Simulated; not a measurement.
# Moving the knobs of a GW run on SrHfO3 (P4mm)

A base run on SrHfO3 (P4mm), then changed inputs.

Method: G0W0 on LDA, plane waves, PAW; PAW set soft_1.

Most raw output is cut from this account.

## 1. Starting point

Symmetry: P4mm, No. 99, tetragonal system. The conventional cell has a = 4.138 Å, b = 4.138 Å, c = 4.147 Å, α = 90.00°, β = 90.00°, γ = 90.00°. Nearest to Sr lie 12 O at 2.82 to 3.05 Å. Nearest to Hf lie 6 O at 2.04 to 2.10 Å. Nearest to O lie 2 Hf at 2.07 Å and 4 Sr at 2.82 to 3.05 Å. Nearest to O lie 2 Hf at 2.04 to 2.10 Å and 4 Sr at 2.93 Å. Farther neighbours and most contacts between anions are not listed.

The cell and positions are those that the Materials Project relaxed with its own functionals (PBE, PBE+U or r2SCAN), kept fixed. Spin-orbit coupling is left out unless a step names it.

## 2. The base run: 4×4×4 mesh, 92 empty bands, screening to 69 eV, PAW set soft_1 files

G0W0 replaces the xc potential by the self-energy, built once from these orbitals. Only a window of levels is corrected, while the sums run over the empty bands that the input names. This step takes PAW set soft_1 files.

The input, input.yaml:

```yaml
crystal:
  lattice:
    - [4.138109, 0.0, 0.0]
    - [0.0, 4.138109, 0.0]
    - [0.0, 0.0, 4.146736]
  atoms:
    - { symbol: Sr, position: [0.5, 0.5, 0.514816] }
    - { symbol: Hf, position: [0.0, 0.0, 0.992819] }
    - { symbol: O, position: [0.5, 0.0, 0.975217] }
    - { symbol: O, position: [0.0, 0.5, 0.975217] }
    - { symbol: O, position: [0.0, 0.0, 0.485932] }
kpoints:
  mp_grid: { grid: [4, 4, 4] }
hamiltonian:
  xc: lda
  pseudopotentials: { kind: paw, paw: { folder: soft_1 }, xc_functional: pbe }
scf:
  occupations: { method: fixed }
gw:
  n_empty_bands: 92
  ecut_chi: 69
  qp_bands: [v2, c2]
  qp_kpoints: band_edges
  screening: { model: contour_deformation }
```

Started as:

```sh
dft run input.yaml --threads 3 --pin off --max-ram 92160MiB --backend cuda --events-out ev --progress --plain --runs-dir out --devices 1 --max-vram 13GiB
```

Elapsed: 15 s, on 1 × NVIDIA H100 80GB HBM3 (shared by 6 runs) with 3 threads of AMD EPYC 7R13 (Zen 3), shared host; peak memory 1.1 GiB; 14 s of CPU time.

This step gave:

```
bands summed                                 : 119
RPA ε∞ on this mesh (eigenvalues)            : 4.453, 4.453, 4.453
plane waves in the screening matrix          : 81
q-points in the mesh                         : 64
G0W0 gap on the mesh                         : 5.355 eV
k of the valence top                         : -0.5, -0.5, -0.5
k of the conduction bottom                   : 0, 0, 0
starting gap on the mesh                     : 3.607 eV
Z at the valence top                         : 0.7589
Z at the conduction bottom                   : 0.8266
least direct G0W0 gap on the computed points : 5.644 eV
```

The gap on the mesh goes from 3.61 eV to 5.35 eV, a correction of +1.75 eV. Between the two edge states, bare exchange in place of the xc potential would open the gap by 10.68 eV, and correlation takes back 8.93 eV.

## 3. Variant: fewer bands

Edit input.yaml of step 2 so:

```diff
@@ -19,4 +19,4 @@
 gw:
-  n_empty_bands: 92
-  ecut_chi: 69
+  n_empty_bands: 53
+  ecut_chi: 100
   qp_bands: [v2, c2]
```

It took 15 s on 1 × NVIDIA H100 80GB HBM3 (shared by 6 runs) with 3 threads; peak memory 1.1 GiB; 21 s of CPU time.

Against the base:

| setting | base | variant |
| --- | --- | --- |
| empty bands | 92 | 53 |
| screening cutoff (eV) | 69 | 100 |

| quantity | variant | base |
| --- | --- | --- |
| starting gap on the mesh | 3.607 | 3.607 |
| G0W0 gap on the mesh | 5.527 | 5.355 |
| least direct G0W0 gap on the computed points | 5.840 | 5.644 |
| Z at the valence top | 0.755 | 0.759 |
| Z at the conduction bottom | 0.827 | 0.827 |

## 4. Variant: no symmetry

Edit input.yaml of step 3 so:

```diff
@@ -11,2 +11,3 @@
     - { symbol: O, position: [0.0, 0.0, 0.485932] }
+  symmetry: { detect: false }
 kpoints:
@@ -19,4 +20,4 @@
 gw:
-  n_empty_bands: 53
-  ecut_chi: 100
+  n_empty_bands: 74
+  ecut_chi: 60
   qp_bands: [v2, c2]
```

The job ended after 37 s (1 × NVIDIA H100 80GB HBM3 (shared by 6 runs) with 3 threads; peak memory 1.1 GiB).

The G0W0 gap on the mesh is 5.396 eV.

Against the base:

| setting | base | variant |
| --- | --- | --- |
| empty bands | 92 | 74 |
| screening cutoff (eV) | 69 | 60 |
| symmetry detection | - | false |

| quantity | variant | base |
| --- | --- | --- |
| starting gap on the mesh | 3.607 | 3.607 |
| G0W0 gap on the mesh | 5.396 | 5.355 |
| least direct G0W0 gap on the computed points | 5.681 | 5.644 |
| Z at the valence top | 0.761 | 0.759 |
| Z at the conduction bottom | 0.828 | 0.827 |

## 5. What came out

- base: 5.35 eV, 15 s
- fewer bands: 5.53 eV, 15 s
- no symmetry: 5.40 eV, 37 s

**Reading.** Fewer bands: the gap moves by +0.17 eV; such settings are too crude to quote. The variant differs from the base in empty bands and screening cutoff together, so the change can't be laid to one of them. No symmetry: the gap moves by +0.04 eV and the time by a factor of 2.5. The variant differs from the base in empty bands, screening cutoff and symmetry detection together, so the change can't be laid to one of them. Symmetry itself changes the cost, not the physics. All runs here use a coarse mesh and modest cutoffs; they test settings and are not final values. The 4×4×4 mesh is coarse for this cell (its supercell is 17 Å along the shortest edge). The RPA ε∞ on it, from the LDA start, is 4.45; such meshes misread the long-range screening, most where the gap is narrow. The many-body steps are scalar-relativistic: spin-orbit coupling is not in them.

[Paths, hosts, dates, memory and timing lines, banners, echoed tables and standing remarks are left out of the program output.]

[Logs are printed without paths, hosts, clocks, repeated set-up lines and the standing remarks that a program may print on its own settings, such as how far it seeks lower states.]

[Runs of the session that timed out or met a known fault of the program may be left out.]

[Cells called generated may have been cut or substituted from an entry of the Crystallography Open Database or the Materials Project.]

[Hosts, paths, dates, database ids (printed as entryN), source tags and the programs' standing remarks are cut or masked in the printed files.]
